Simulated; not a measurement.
**NbB2 (P6/mmm): from the cell to its phonons**

Task: relax NbB2 (P6/mmm), then find its harmonic phonons.

Program: an electronic-structure code. Level of theory: DFT PBEsol, scalar-relativistic, plane waves, PAW. Results are calculated unless marked as measured.

The database entry behind the starting cell differs from later determinations by our own check (an axis about 1.2 % long against later determinations), so it need not match the best structure at ambient conditions.

## 1. The starting structure

Symmetry: P6/mmm, No. 191, hexagonal system. The conventional cell has a = 3.086 Å, b = 3.086 Å, c = 3.306 Å, α = 90.00°, β = 90.00°, γ = 120.00°. Nearest to Nb lie 12 B at 2.43 Å. Nearest to B lie 3 B at 1.78 Å and 6 Nb at 2.43 Å. Farther neighbours are not listed.

## 2. Relaxation

The cell and atoms are relaxed, since residual forces and stress would shift the frequencies.

input.yaml reads:

```yaml
crystal:
  lattice:
    - [3.086, 0.0, 0.0]
    - [-1.543, 2.6725543961, 0.0]
    - [0.0, 0.0, 3.306]
  atoms:
    - { symbol: Nb, position: [0.0, 0.0, 0.0] }
    - { symbol: B, position: [0.3333333333, 0.6666666667, 0.5] }
    - { symbol: B, position: [0.6666666667, 0.3333333333, 0.5] }
kpoints:
  mp_grid: { grid: [18, 18, 16] }
hamiltonian:
  xc: pbesol
scf:
  occupations: { method: gaussian, width: 0.1 }
output:
  forces: true
  stress: true
  eigenvalues: true
  write_density: true
  write_potential: true
  elf: true
  volumetric_format: npy
relax:
  adjacent_minimum: "off"
  f_tol: 0.005
  max_steps: 80
  cell: { stress_tol: 0.05 }
```

On the command line:

```
> dft run input.yaml --threads 4 --pin off --max-ram 14336MiB --backend cpu --events-out ev --progress --plain --runs-dir out
```

Numbers of over 12 decimals in the logs are rounded to 6 here.

The program printed:

```text
Engine: dft, aarch64-unknown-linux-gnu
Pseudopotentials: kind: paw
Pseudopotential: Nb, paw, valence charge 13, recommended cutoff 420 eV (normal), Nb.paw
Pseudopotential: B, paw, valence charge 3, recommended cutoff 420 eV (normal), B.paw
Functional definition: PBEsol
  exchange = pbesol_x
  correlation = pbesol_c
Crystal: 3 atoms, lattice volume = 27.266 Å³
Basis set: ecut = 420 eV, 551 PW (Γ), exchange–correlation on 48×48×48 points (8 copies of the dense FFT grid, shifted against one another)
Bands: 14, of which v1, the nominal top of the filled ones, is band 10 counted from 1 (9 counted from 0)
Symmetry: 24 space group operations
Space group: P6/mmm (ITA 191), of the structure as read, at distance tolerance 3.0e-5 Å
k-points: 333 of 5184
Non-local potential: Nb, projectors of the file, l = 0: 3, l = 1: 2, l = 2: 2, l = 3: 1
Non-local potential: B, projectors of the file, l = 0: 2, l = 1: 2, l = 2: 1
PAW form: soft (Blöchl's): semilocal exchange-correlation on the pseudo side does not see the compensation charge
PAW frozen core: Nb, regenerated for the run's functional, and the local potential with it (the file was generated under x = pbe(κ = 0.804, μ = 0.219515), c = pbe(β = 0.066725))
PAW frozen core: B, regenerated for the run's functional, and the local potential with it (the file was generated under x = pbe(κ = 0.804, μ = 0.219515), c = pbe(β = 0.066725))
PAW one-centre angular grid: Nb, 590 points (default); XC on 64 Gauss nodes
PAW one-centre angular grid: B, 110 points (default); XC on 64 Gauss nodes
Initial density: superposition of atomic densities (neutral atoms: chi_scale 0, normalization atom), corrected by the library's trained network
Initial wavefunctions: pseudopotential atomic-orbital guess
Functional: x = pbesol(κ = 0.804, μ = 0.123457), c = pbesol(β = 0.046)
SCF iter   1: F=—  HF=-4803.157385 eV  |F-HF|=—  |Δ(HF+E_count)|=         —  Δρ=4.55e-3  dr2=7.64e-3  ethr=1.77e-3  ⟨swp⟩=5.2  Hψ=24910  notcnv=0
preconditioner: auto → none  [metal: Δε(μ)=0.001 eV  Ē_g=9.451 eV  σ=0.100 eV  W_gap=0.01  n_scr=8 (ndim 8)  ℏωp=23.6 eV  f_vac=0.000  D(μ)=0.94/eV (n_scr^D=8)  sad-step TF]
SCF iter   2: F=—  HF=-4803.156157 eV  |F-HF|=—  |Δ(HF+E_count)|=   1.23e-3  Δρ=3.15e-3  dr2=4.36e-3  ethr=4.02e-5  ⟨swp⟩=1.1  Hψ=7384  notcnv=0
SCF iter   3: F=—  HF=-4803.155016 eV  |F-HF|=—  |Δ(HF+E_count)|=   1.14e-3  Δρ=7.60e-4  dr2=8.53e-5  ethr=2.30e-5  ⟨swp⟩=2.0  Hψ=6212  notcnv=0
SCF iter   4: F=—  HF=-4803.154987 eV  |F-HF|=—  |Δ(HF+E_count)|=   2.95e-5  Δρ=1.85e-4  dr2=3.28e-6  ethr=4.49e-7  ⟨swp⟩=2.0  Hψ=7679  notcnv=0
SCF iter   5: F=—  HF=-4803.154986 eV  |F-HF|=—  |Δ(HF+E_count)|=   3.18e-7  Δρ=2.90e-5  dr2=1.57e-7  ethr=1.72e-8  ⟨swp⟩=2.9  Hψ=7590  notcnv=0
SCF iter   6: F=-4803.154986 eV  HF=-4803.154986 eV  |F-HF|=8.91e-9  |Δ(HF+E_count)|=   6.22e-8  Δρ=9.42e-6  dr2=1.25e-8  ethr=5.26e-10  ⟨swp⟩=8.5  Hψ=25760  notcnv=0
SCF 1 converged in 6 iterations: F = -4803.154986 eV  dr2 = 1.25e-8
  greatest PAW one-centre occupation: 0.998 electrons in one spin orbital (limit 2), on the Nb atom at site 0 (counted from 0), in its partial waves of l = 0
relax step   1: F+E_penalty+E_count = -4803.15498635 eV  Δ(F+E_penalty+E_count) = +0.000e0 eV  max|allowed force component| = 2.776e-16 eV/Å  Δτ_max = 0.0000 Å  P = +0.461 GPa  Ω = 27.266 Å³  (6 SCF iters, dr2 threshold 1.00e-7 eV, accepted)
Crystal: 3 atoms, lattice volume = 27.260 Å³
Initial density: handed on by an earlier stage of this run
Initial wavefunctions: those handed on with the density
iter 1 solved again at ethr=8.76e-7 eV; its pass at ethr=3.10e-3 eV (dr2=1.66e-4 eV) is discarded
SCF iter   1: F=—  HF=-4803.156256 eV  |F-HF|=—  |Δ(HF+E_count)|=         —  Δρ=9.34e-4  dr2=2.31e-4  ethr=8.76e-7  ⟨swp⟩=2.4  Hψ=29450  notcnv=0
preconditioner: auto → none  [metal: Δε(μ)=0.015 eV  Ē_g=9.476 eV  σ=0.100 eV  W_gap=0.08  n_scr=8 (ndim 8)  ℏωp=23.6 eV  f_vac=0.000  D(μ)=0.97/eV (n_scr^D=8)]
SCF iter   2: F=—  HF=-4803.156188 eV  |F-HF|=—  |Δ(HF+E_count)|=   6.77e-5  Δρ=3.50e-4  dr2=2.69e-5  ethr=8.76e-7  ⟨swp⟩=2.8  Hψ=7639  notcnv=0
SCF iter   3: F=—  HF=-4803.156181 eV  |F-HF|=—  |Δ(HF+E_count)|=   6.66e-6  Δρ=6.26e-5  dr2=5.80e-7  ethr=1.42e-7  ⟨swp⟩=2.3  Hψ=6054  notcnv=0
iter 4 did not close the SCF: its close was put off for the readings that it lacked (scf_convergence_deferred on its scf_iter line)
SCF iter   4: F=-4803.156181 eV  HF=-4803.156181 eV  |F-HF|=1.91e-9  |Δ(HF+E_count)|=   7.11e-8  Δρ=8.98e-6  dr2=6.70e-9  ethr=3.05e-9  ⟨swp⟩=2.4  Hψ=6228  notcnv=0
iter 5 did not close the SCF: its close was put off for the readings that it lacked (scf_convergence_deferred on its scf_iter line)
SCF iter   5: F=-4803.156181 eV  HF=-4803.156181 eV  |F-HF|=0.00e0  |Δ(HF+E_count)|=   2.72e-9  Δρ=6.09e-7  dr2=3.18e-11  ethr=3.53e-11  ⟨swp⟩=2.2  Hψ=7185  notcnv=0
SCF iter   6: F=-4803.156181 eV  HF=-4803.156181 eV  |F-HF|=0.00e0  |Δ(HF+E_count)|=  7.28e-12  Δρ=1.14e-7  dr2=1.47e-12  ethr=1.00e-12  ⟨swp⟩=4.2  Hψ=19751  notcnv=0
SCF 2 converged in 6 iterations: F = -4803.156181 eV  dr2 = 1.47e-12
relax step   2: F+E_penalty+E_count = -4803.15618130 eV  Δ(F+E_penalty+E_count) = -1.195e-3 eV  max|allowed force component| = 7.463e-16 eV/Å  Δτ_max = 0.0000 Å  P = +0.384 GPa  Ω = 27.260 Å³  energy of the carried Pulay correction = -5.434e-6 eV  (6 SCF iters, dr2 threshold 3.00e-7 eV, accepted)
Crystal: 3 atoms, lattice volume = 27.293 Å³
iter 1 solved again at ethr=1.84e-7 eV; its pass at ethr=3.10e-3 eV (dr2=3.50e-5 eV) is discarded
SCF iter   1: F=—  HF=-4803.156188 eV  |F-HF|=—  |Δ(HF+E_count)|=         —  Δρ=2.58e-4  dr2=3.41e-5  ethr=1.84e-7  ⟨swp⟩=1.0  Hψ=24827  notcnv=0
preconditioner: auto → none  [metal: Δε(μ)=0.005 eV  Ē_g=9.467 eV  σ=0.100 eV  W_gap=0.03  n_scr=8 (ndim 8)  ℏωp=23.6 eV  f_vac=0.000  D(μ)=0.97/eV (n_scr^D=8)]
SCF iter   2: F=—  HF=-4803.156183 eV  |F-HF|=—  |Δ(HF+E_count)|=   4.90e-6  Δρ=1.03e-4  dr2=5.08e-6  ethr=1.80e-7  ⟨swp⟩=1.3  Hψ=5025  notcnv=0
iter 3 did not close the SCF: its close was put off for the readings that it lacked (scf_convergence_deferred on its scf_iter line)
SCF iter   3: F=-4803.156182 eV  HF=-4803.156182 eV  |F-HF|=8.36e-9  |Δ(HF+E_count)|=   1.41e-6  Δρ=1.05e-5  dr2=1.99e-8  ethr=2.67e-8  ⟨swp⟩=2.1  Hψ=6001  notcnv=0
iter 4 did not close the SCF: its close was put off for the readings that it lacked (scf_convergence_deferred on its scf_iter line)
SCF iter   4: F=-4803.156182 eV  HF=-4803.156182 eV  |F-HF|=1.46e-10  |Δ(HF+E_count)|=   1.98e-9  Δρ=2.17e-6  dr2=6.56e-10  ethr=1.05e-10  ⟨swp⟩=2.4  Hψ=7088  notcnv=0
iter 5 did not close the SCF: its close was put off for the readings that it lacked (scf_convergence_deferred on its scf_iter line)
SCF iter   5: F=-4803.156182 eV  HF=-4803.156182 eV  |F-HF|=4.55e-12  |Δ(HF+E_count)|=  4.55e-12  Δρ=3.52e-7  dr2=1.60e-11  ethr=3.45e-12  ⟨swp⟩=2.7  Hψ=7724  notcnv=0
SCF iter   6: F=-4803.156182 eV  HF=-4803.156182 eV  |F-HF|=9.09e-13  |Δ(HF+E_count)|=    0.00e0  Δρ=5.49e-8  dr2=2.00e-13  ethr=1.00e-12  ⟨swp⟩=4.0  Hψ=18383  notcnv=0
SCF 3 converged in 6 iterations: F = -4803.156182 eV  dr2 = 2.00e-13
relax step   3: F+E_penalty+E_count = -4803.15618167 eV  Δ(F+E_penalty+E_count) = -3.689e-7 eV  max|allowed force component| = 2.776e-16 eV/Å  Δτ_max = 0.0000 Å  P = +0.007 GPa  Ω = 27.293 Å³  energy of the carried Pulay correction = -4.633e-5 eV  (6 SCF iters, dr2 threshold 3.00e-7 eV, accepted)
Initial wavefunctions: pseudopotential atomic-orbital guess (no wavefunctions were taken with the density)
iter 1 solved again at ethr=3.92e-8 eV; its pass at ethr=3.10e-3 eV (dr2=7.45e-6 eV) is discarded
SCF iter   1: F=—  HF=-4803.156229 eV  |F-HF|=—  |Δ(HF+E_count)|=         —  Δρ=1.66e-5  dr2=7.38e-9  ethr=3.92e-8  ⟨swp⟩=3.0  Hψ=36857  notcnv=0
preconditioner: auto → none  [metal: Δε(μ)=0.005 eV  Ē_g=9.469 eV  σ=0.100 eV  W_gap=0.03  n_scr=8 (ndim 8)  ℏωp=23.6 eV  f_vac=0.000  D(μ)=0.97/eV (n_scr^D=8)]
SCF iter   2: F=—  HF=-4803.156232 eV  |F-HF|=—  |Δ(HF+E_count)|=   2.59e-6  Δρ=8.32e-6  dr2=1.86e-9  ethr=3.88e-11  ⟨swp⟩=2.1  Hψ=7256  notcnv=0
SCF iter   3: F=—  HF=-4803.156232 eV  |F-HF|=—  |Δ(HF+E_count)|=   4.30e-9  Δρ=3.81e-7  dr2=5.04e-11  ethr=9.82e-12  ⟨swp⟩=2.0  Hψ=6486  notcnv=0
iter 4 did not close the SCF: its close was put off for the readings that it lacked (scf_convergence_deferred on its scf_iter line)
SCF iter   4: F=-4803.156232 eV  HF=-4803.156232 eV  |F-HF|=4.55e-12  |Δ(HF+E_count)|=  1.00e-11  Δρ=1.03e-7  dr2=3.03e-12  ethr=1.00e-12  ⟨swp⟩=1.0  Hψ=4663  notcnv=0
iter 5 did not close the SCF: its close was put off for the readings that it lacked (scf_convergence_deferred on its scf_iter line)
SCF iter   5: F=-4803.156232 eV  HF=-4803.156232 eV  |F-HF|=9.09e-13  |Δ(HF+E_count)|=  1.82e-12  Δρ=2.45e-8  dr2=2.00e-13  ethr=1.00e-12  ⟨swp⟩=1.0  Hψ=4662  notcnv=0
iter 6 did not close the SCF: its close was put off for the readings that it lacked (scf_convergence_deferred on its scf_iter line)
SCF iter   6: F=-4803.156232 eV  HF=-4803.156232 eV  |F-HF|=9.09e-13  |Δ(HF+E_count)|=  9.09e-13  Δρ=4.62e-9  dr2=6.81e-15  ethr=1.00e-12  ⟨swp⟩=1.0  Hψ=4662  notcnv=0
iter 7 did not close the SCF: its close was put off for the readings that it lacked (scf_convergence_deferred on its scf_iter line)
SCF iter   7: F=-4803.156232 eV  HF=-4803.156232 eV  |F-HF|=0.00e0  |Δ(HF+E_count)|=  9.09e-13  Δρ=2.18e-9  dr2=1.81e-15  ethr=1.00e-12  ⟨swp⟩=1.0  Hψ=4662  notcnv=0
SCF iter   8: F=-4803.156232 eV  HF=-4803.156232 eV  |F-HF|=9.09e-13  |Δ(HF+E_count)|=  9.09e-13  Δρ=9.58e-11  dr2=1.47e-18  ethr=1.00e-12  ⟨swp⟩=2.0  Hψ=11987  notcnv=0
SCF 4 converged in 8 iterations: F = -4803.156232 eV  dr2 = 1.47e-18
relax step   4: F+E_penalty+E_count = -4803.15623173 eV  Δ(F+E_penalty+E_count) = -5.006e-5 eV  max|allowed force component| = 3.269e-16 eV/Å  Δτ_max = 0.0000 Å  P = +0.008 GPa  Ω = 27.293 Å³  stress off target by 1.41e-2 GPa  SCF on the basis re-selected at this cell (its energy is not comparable with the rows above)  (8 SCF iters)
basis re-selected at this cell: Δ(F+E_penalty+E_count) = -5.006e-5 eV, ΔP = +0.001 GPa vs the last step (what re-selecting the basis moved, of the pressure what is left beyond the Pulay correction that the steps carried, after the strain that the cell walked since its last selection, with what the two solves' SCF thresholds leave and, on support functions, any second-order correction that the steps lacked; it is no m [...]
SCF converged after 8 iterations
Free energy (F): -4803.156232 eV
Harris-Foulkes:  -4803.156232 eV  (|F-HF|=9.09e-13)
Internal energy: -4803.151393 eV  (E = F + TS)
E sigma→0 (E₀):  -4803.153812 eV
Entropy (-TS):   -0.004839 eV (-1.613 meV/atom)
Fermi energy:    18.685031 eV
--- Per-component energies (eV) ---
  E_band       = -15.381479
  E_kinetic    = 498.620564
  E_local      = -700.890798  (includes V_loc(G=0)·N_el)
  E_nonlocal   = 142.388238
  E_hartree    = 225.674276
  E_xc         = -241.731189
  E_vxc        = -293.049730  (∫ρ·V_xc dr)
  E_paw        = -3168.502481  (= ΣΔE_a)
  E_vpaw       = -113.798309  (= ΣTr[D̂ρ^β])
  E_aug_tail   = 0.000004  (compensation charges beyond the density's cutoff)
  E_ewald      = -1558.928138
  E_core_change = 0.218131  (= ΣΔE_core)
  E_smearing   = -0.004839  (= −TS)
  E_closure    = 0.000000  (closes the sum)
  Σ components = -4803.156232   (vs F -4803.156232, Δ=0.00e0)
--- Forces (eV/Å), atoms counted from 1 ---
  atom   1  Nb     0.00000000     0.00000000     0.00000000
  atom   2  B     -0.00000000     0.00000000    -0.00000000
  atom   3  B      0.00000000    -0.00000000     0.00000000
  max |Σ_I F_I| component: 7.40e-17 eV/Å
--- Stress (GPa, compression-positive) ---
        0.014122      -0.000000      -0.000000
       -0.000000       0.014122      -0.000000
       -0.000000      -0.000000      -0.005174
  P = ⅓ Tr σ = 0.0077 GPa (0.077 kbar)
--- Band table (eV; the first three rows and the last of 333) ---
  k-point 0: bands = [... 6 lower, 14.2371, 14.2945, 15.5494, 19.9242, 19.9242, 21.8837, 21.8837, 22.9072]
  k-point 1: bands = [... 6 lower, 14.2819, 14.2819, 15.7995, 19.6435, 19.6435, 21.7374, 21.7374, 22.9604]
  k-point 2: bands = [... 6 lower, 14.4160, 14.4160, 16.2998, 19.0535, 19.0535, 21.3296, 21.3296, 22.9479]
  k-point 332: bands = [... 6 lower, 12.4718, 14.2820, 14.2820, 20.9489, 23.3837, 23.3837, 23.8058, 23.8058]
--- Relaxed structure (3 steps of the walk, 3 accepted, 1 SCFs on fresh bases) ---
  F+E_penalty+E_count = -4803.15623173 eV   max|allowed force component| = 3.269e-16 eV/Å   (the final SCF, on the basis selected at the relaxed cell)
  cell:  # Å, volume = 27.2934 Å³
    - [3.095462, 0, 0]
    - [-1.547731, 2.680749, -1.0136389701633703e-19]
    - [0, -1.253890450373468e-19, 3.289087]
  atoms:
    - { symbol: Nb, position: [0, 0, 0.0] }
    - { symbol: B, position: [0.333333, 0.666667, 0.5] }
    - { symbol: B, position: [0.666667, 0.333333, 0.5] }
```

The job ended after 7 s (4 threads of Arm Neoverse V2, shared host; peak memory 0.43 GiB).

Step by step:

| step | energy less that of the first step (eV) | largest force component (eV/Å) | pressure (GPa) | volume (Å³) |
| --- | --- | --- | --- | --- |
| 1 | 0.0000 | 0.0000 | 0.46 | 27.27 |
| 2 | -0.0012 | 0.0000 | 0.38 | 27.26 |
| 3 | -0.0012 | 0.0000 | 0.01 | 27.29 |
| 4* | -0.0012 | 0.0000 | 0.01 | 27.29 |

Relaxation steps marked * repeat the geometry before them on a plane-wave basis chosen anew for their cell, so energy and pressure can jump there.

The run keeps the 24 symmetry operations that it works with, so distortions that break them were not tested.

```
conventional cell, symmetrised  before  after  change
                         a (Å)   3.086  3.095  +0.3 %
                         b (Å)   3.086  3.095  +0.3 %
                         c (Å)   3.306  3.289  -0.5 %
              volume (Å³/atom)    9.09   9.10  +0.1 %
```

Final coordinates:

```xyz
3
Lattice="3.0955 0.0000 0.0000 -1.5477 2.6807 0.0000 0.0000 0.0000 3.2891" Properties=species:S:1:pos:R:3 pbc="T T T"
Nb    0.0000    0.0000    0.0000
B     0.0000    1.7872    1.6445
B     1.5477    0.8936    1.6445
```

Numbers from this step:

| Property | Result |
| --- | --- |
| pressure | 0.007690 GPa |
| volume per atom | 9.098 Å³ |
| gap on the k-mesh | 0 eV |

Electrostatic potential energy in the ab plane at fractional z = 0.500, with atoms of B within 0.2 Å of it. With pseudopotentials it is smooth inside the atoms' cores, unlike the true potential.

Ten even steps from '0' (-44 eV) to '9' (17 eV):
```
9999998888999999
9999976567999999
9998642246899999
9996300036899999
9974000047999999
9862000268998899
8852002588876678
8864346888643468
8876678885200258
9998899862000268
9999999740000479
9999998630003699
9999998642246899
9999999765679999
9999999888899999
9999999888999999
```
Columns run along a (3.1 Å; values clipped at the 3rd and 97th percentile), rows up along b (3.1 Å). Atoms in or near the plane, at fractional coordinates: B at (0.33, 0.67), B at (0.67, 0.33).

Valence density in the ab plane at fractional z = 0.500, with atoms of B within 0.2 Å of it. It is the smooth field of the valence electrons, not physical close to the nuclei.

Values in e/Å³, 16 rows by 16 columns:
```
0.21 0.23 0.27 0.33 0.43 0.55 0.68 0.76 0.76 0.68 0.55 0.43 0.33 0.27 0.23 0.21
0.24 0.27 0.32 0.40 0.52 0.66 0.77 0.81 0.77 0.66 0.52 0.40 0.32 0.27 0.24 0.23
0.29 0.33 0.40 0.52 0.65 0.73 0.74 0.74 0.73 0.65 0.52 0.40 0.33 0.29 0.27 0.27
0.36 0.43 0.52 0.65 0.70 0.59 0.50 0.59 0.70 0.65 0.52 0.43 0.36 0.33 0.32 0.33
0.47 0.55 0.66 0.73 0.59 0.34 0.34 0.59 0.73 0.66 0.55 0.47 0.43 0.40 0.40 0.43
0.60 0.68 0.77 0.74 0.50 0.34 0.50 0.74 0.77 0.68 0.60 0.55 0.52 0.52 0.52 0.55
0.70 0.76 0.81 0.74 0.59 0.59 0.74 0.81 0.76 0.70 0.68 0.66 0.65 0.65 0.66 0.68
0.75 0.76 0.77 0.73 0.70 0.73 0.77 0.76 0.75 0.76 0.77 0.73 0.70 0.73 0.77 0.76
0.70 0.68 0.66 0.65 0.65 0.66 0.68 0.70 0.76 0.81 0.74 0.59 0.59 0.74 0.81 0.76
0.60 0.55 0.52 0.52 0.52 0.55 0.60 0.68 0.77 0.74 0.50 0.34 0.50 0.74 0.77 0.68
0.47 0.43 0.40 0.40 0.43 0.47 0.55 0.66 0.73 0.59 0.34 0.34 0.59 0.73 0.66 0.55
0.36 0.33 0.32 0.33 0.36 0.43 0.52 0.65 0.70 0.59 0.50 0.59 0.70 0.65 0.52 0.43
0.29 0.27 0.27 0.29 0.33 0.40 0.52 0.65 0.73 0.74 0.74 0.73 0.65 0.52 0.40 0.33
0.24 0.23 0.24 0.27 0.32 0.40 0.52 0.66 0.77 0.81 0.77 0.66 0.52 0.40 0.32 0.27
0.21 0.21 0.23 0.27 0.33 0.43 0.55 0.68 0.76 0.76 0.68 0.55 0.43 0.33 0.27 0.23
0.20 0.21 0.24 0.29 0.36 0.47 0.60 0.70 0.75 0.70 0.60 0.47 0.36 0.29 0.24 0.21
```
Columns run along a (3.1 Å), rows up along b (3.1 Å). Atoms in or near the plane, at fractional coordinates: B at (0.33, 0.67), B at (0.67, 0.33).

ELF in the ab plane at fractional z = 0.500, with atoms of B within 0.2 Å of it. It is the smooth field of the valence electrons, not physical close to the nuclei.

Ten even steps from '0' (0.00) to '9' (0.84):
```
2235689999865322
2346777777764322
4566643346665433
5676300036765545
7874000047876666
9973000379987678
9973003799976679
9974347999743479
9976679997300379
9876789973000379
7666678740000478
5545567630003676
4334566643346665
2223467777777643
2223568999986532
2224579999975422
```
Columns run along a (3.1 Å), rows up along b (3.1 Å). Atoms in or near the plane, at fractional coordinates: B at (0.33, 0.67), B at (0.67, 0.33).

In this step the volume went from 9.09 to 9.10 Å³/atom.

(Continued in part 2 of 3.)

[Logs are printed without paths, hosts, clocks, repeated set-up lines and the standing remarks that a program may print on its own settings, such as how far it seeks lower states.]

[Hosts, paths, dates, database ids (printed as entryN), source tags and the programs' standing remarks are cut or masked in the printed files.]
